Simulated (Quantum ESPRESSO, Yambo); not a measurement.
# Excitons of TePb (Fm-3m): kernels and approximations, part 3 of 3

Aim: the absorption spectrum of TePb (Fm-3m) with electron-hole interaction, and what each part of the kernel does.

Quantum ESPRESSO 7.5 and Yambo 5.3.0; PBE and many-body steps on it, plane waves. Known limits of the many-body steps: not at the basis limit; exchange with frozen shells missing; mesh may overstate the screening; no spin-orbit coupling; coarse k mesh; bindings not settled in the k mesh.

So far. Step 10 (Finite momentum (q 3)): The lowest state lies at 2.349 eV.

### 12. Bands beyond the database

Level of this step: Bethe-Salpeter equation on PBE with a scissors shift, plane waves, norm-conserving pseudopotentials (Yambo).

bse10.in reads:

```
optics
bss
bse
em1s
dipoles
rim_cut
RandQpts= 1000000
RandGvec= 1 RL
Chimod= "HARTREE"
BSKmod= "SEX"
BSEmod= "resonant"
BSSmod= "d"
BSENGexx= 30 Ry
BSENGBlk= 6 Ry
% BSEQptR
 1 | 1 |
%
% BSEBands
 15 | 188 |
%
% BEnRange
 0 | 4 | eV
%
% BDmRange
 0.1 | 0.1 | eV
%
BEnSteps= 81
% BLongDir
 1 | 0 | 0 |
%
% BndsRnXs
 1 | 86 |
%
NGsBlkXs= 6 Ry
% LongDrXs
 1 | 1 | 1 |
%
% KfnQP_E
 0.362 | 1.0 | 1.0 |
%
WRbsWF
```

On the command line:

```sh
$ OMP_NUM_THREADS=1 mpirun -n 4 yambo -F bse10.in -J bse10,bse3_W -C bse10 > bse10.log
```

The log of the run:

```text
 Yambo, version 5.3.0

 [02] CORE Variables Setup
 =========================

  [... cell, symmetries and grids as in the set-up ...]

  [02.05] Energies & Occupations
  ==============================

  [X] === General ===
  [X] Electronic Temperature                        :  0.000000  0.000000 [eV K]
  [X] Bosonic    Temperature                        :  0.000000  0.000000 [eV K]
  [X] Finite Temperature mode                       : no
  [X] El. density                                   :  0.44471E+24 [cm-3]
  [X] Fermi Level                                   :  9.034842 [eV]

  [X] === Gaps and Widths ===
  [X] Conduction Band Min                           :  0.735770 [eV]
  [X] Valence Band Max                              :  0.000000 [eV]
  [X] Filled Bands                                  :  15
  [X] Empty Bands                                   :   16  168
  [X] Direct Gap                                    :  0.735770 [eV]
  [X] Direct Gap localized at k                     :  3
  [X] Indirect Gap                                  :  0.735770 [eV]
  [X] Indirect Gap between kpts                     :  3  3
  [X] Last valence band width                       :  2.796853 [eV]
  [X] 1st conduction band width                     :  3.364626 [eV]

 [03] Transferred momenta grid and indexing
 ==========================================

 IBZ Q-points                                      :   8
 BZ  Q-points                                      :   64

 K/Q-points units:
 rlu = crystal or reduced units; cc = cartesian coordinates; iku = interal k-units

 Q [1]          [rlu]:  0.000000  0.000000  0.000000
 Q [2]          [rlu]:  0.12654E-17  0.12654E-17  0.25000
 Q [3]          [rlu]: -0.25308E-17 -0.25308E-17 -0.50000
[...]
4.462397  4.462397  6.186607  6.186607  6.186607  7.844872  7.958667  8.420583
[...]
Eqp @ K [2]
[...]
Eqp @ K [3]
[...]
Eqp @ K [4]
[...]
Eqp @ K [5]
[...]
[... 2 further k-points ...]
  Eqp @ K [8]
[...]
5.96599   5.96599   7.59916   7.59916  11.59890  11.61763  12.22878  12.57447
   12.57447  14.89510  16.16579  17.20249  17.28155  17.28155  18.32543  18.77776

 [06] Dipoles
 ============

  [06.01] Setup: observables and procedures
  =========================================

  [WARNING] [r,Vnl^pseudo] included in position and velocity dipoles.

  [WARNING] In case H contains other non local terms, these are neglected

 [07] Static Dielectric Matrix
 =============================

 [08] Bethe Salpeter Equation driver
 ===================================

  [08.01] Bethe Salpeter Equation @q1
  ===================================

   [08.01.01] Transition pre-analysis @q1
   ======================================

   [08.01.02] Transition Groups build-up @q1
   =========================================

   [BSK] Transition groups (total):  16
   [BSK] Size (resonant):  10196
   [BSK]         (total):  10196
   [BSK] N. of matrices :  1

   [08.01.03] Loading Dipoles @q1
   ==============================

   [RD./bse3_W//ndb.dipoles]-------------------------------------------------------
    Brillouin Zone Q/K grids (IBZ/BZ)                :    8   64    8   64
    RL vectors                                       :   5209 [WF]
    Electronic Temperature                           :  0.000000 [K]
    Bosonic    Temperature                           :  0.000000 [K]
    *ERR*DIP band range                              :    1   86
    DIP band range limits                            :  15  16
    DIP e/h energy range                             : -1.000000 -1.000000 [eV]
    RL vectors in the sum                            :   5209

[ERROR] STOP signal received while in[08.01.03] Loading Dipoles @q1
[ERROR] [DIP] Header not correct or missing while reading dipoles
```

The run stopped with an error.

The program's words: [ERROR] STOP signal received while in[08.01.03] Loading Dipoles @q1 [ERROR] [DIP] Header not correct or missing while reading dipoles

The fault put into this input: bands beyond the database.

### 13. The runs together

| run | mesh | transitions | broadening (eV) | direct gap (eV) | lowest state (eV) | binding (eV) | mesh cell's term (eV) | tallest peak (eV) | height |
| --- | --- | --- | --- | --- | --- | --- | --- | --- | --- |
| excitons | 4×4×4 | 1344 | 0.1 | 1.098 | 1.063 | 0.035 | 0.066 | 1.60 | 105 |
| levels from G0W0 | 4×4×4 | 1152 | 0.1 | 1.098 | 1.063 | 0.035 | 0.066 | 1.55 | 106 |
| triplet (no exchange term) | 4×4×4 | 1152 | 0.1 | 1.098 | 1.036 | 0.062 | 0.066 | - | - |
| beyond Tamm-Dancoff | 4×4×4 | 1152 | 0.1 | 1.098 | 1.061 | 0.036 | 0.066 | 1.55 | 102 |
| finite momentum (q 2) | 4×4×4 | 1152 | 0.1 | - | 1.717 | - | - | 3.80 | 38.7 |
| finite momentum (q 3) | 4×4×4 | 1152 | 0.1 | - | 2.349 | - | - | - | - |
| RPA with local fields (no direct term) | 4×4×4 | 1344 | 0.1 | 1.098 | - | - | - | 1.65 | 95.9 |

### 14. What came out

```
excitons                               : lowest state 1.063 eV (not settled in the k mesh)
levels from G0W0                       : lowest state 1.063 eV (not settled in the k mesh)
triplet (no exchange term)             : lowest state 1.036 eV (not settled in the k mesh)
beyond Tamm-Dancoff                    : lowest state 1.061 eV (not settled in the k mesh)
finite momentum (q 2)                  : lowest state 1.717 eV (not settled in the k mesh)
finite momentum (q 3)                  : lowest state 2.349 eV (not settled in the k mesh)
RPA with local fields (no direct term) : tallest peak 1.6 eV
```

What this shows: On the 4×4×4 mesh the lowest exciton lies at 1.063 eV, 0.035 eV below the direct gap; one cell of the mesh carries a screened Coulomb term of 0.07 eV, so this binding is not shown settled. Levels from G0W0, against «excitons (4×4×4)»: the lowest state stays within 0.01 eV (keys changed: BSEBands, BEnSteps, KfnQP_E, BEnRange and the band window). Triplet (no exchange term), against «excitons (4×4×4)»: the lowest state moves by −0.027 eV (keys changed: BSEBands, BSENGexx, BEnSteps, BEnRange and the band window). Triplets are dark. Beyond Tamm-Dancoff, against «excitons (4×4×4)»: the lowest state stays within 0.01 eV (keys changed: BSEBands, BSEmod, BEnSteps, BEnRange and the band window). Finite momentum (q 2), against «excitons (4×4×4)»: the lowest state moves by +0.654 eV (keys changed: BSEBands, BSEQptR, BEnSteps, BEnRange and the band window). Finite momentum (q 3), against «excitons (4×4×4)»: the lowest state moves by +1.286 eV (keys changed: BSEBands, BSEQptR, BEnSteps, BEnRange and the band window). RPA with local fields (no direct term), against «excitons (4×4×4)»: the tallest peak goes from 1.60 eV to 1.65 eV (keys changed: BSKmod, BSSmod and BSHayTrs). A rigid shift treats all transitions alike. In the G0W0 table the openings from the upper filled bands to the empty bands at the same k run from +0.28 to +1.10 eV (median +0.47), where the shift is +0.36 eV, so peaks stand off by such differences. Lines within a few meV of each other can be one level split by numerical noise, or distinct levels. Screening is static and electronic alone, and only transitions inside the band window count. Where an edge is built on 6p states of lead, bismuth or thallium, scalar-relativistic gaps usually stand too wide, by a few tenths to over one eV. The norm-conserving file of at least one element keeps a d shell over frozen s and p shells of the same row. Exchange with those shells is missing from the self-energy, an error of 0.3 to 0.9 eV in cases checked, whose sign depends on which edge lies on those atoms. The RPA ε∞ on this mesh reaches over 25; with a narrow direct gap a coarse mesh can overstate it, and the correction is then too small. The many-body steps are scalar-relativistic: spin-orbit coupling is not in them.

[Paths, hosts, dates, memory and timing lines, banners, echoed tables and standing remarks are left out of the program output.]

[Logs are printed without paths, hosts, clocks, repeated set-up lines and the standing remarks that a program may print on its own settings, such as how far it seeks lower states.]

[Runs of the session that timed out or met a known fault of the program may be left out.]

[Hosts, paths, dates, database ids (printed as entryN), source tags and the programs' standing remarks are cut or masked in the printed files.]
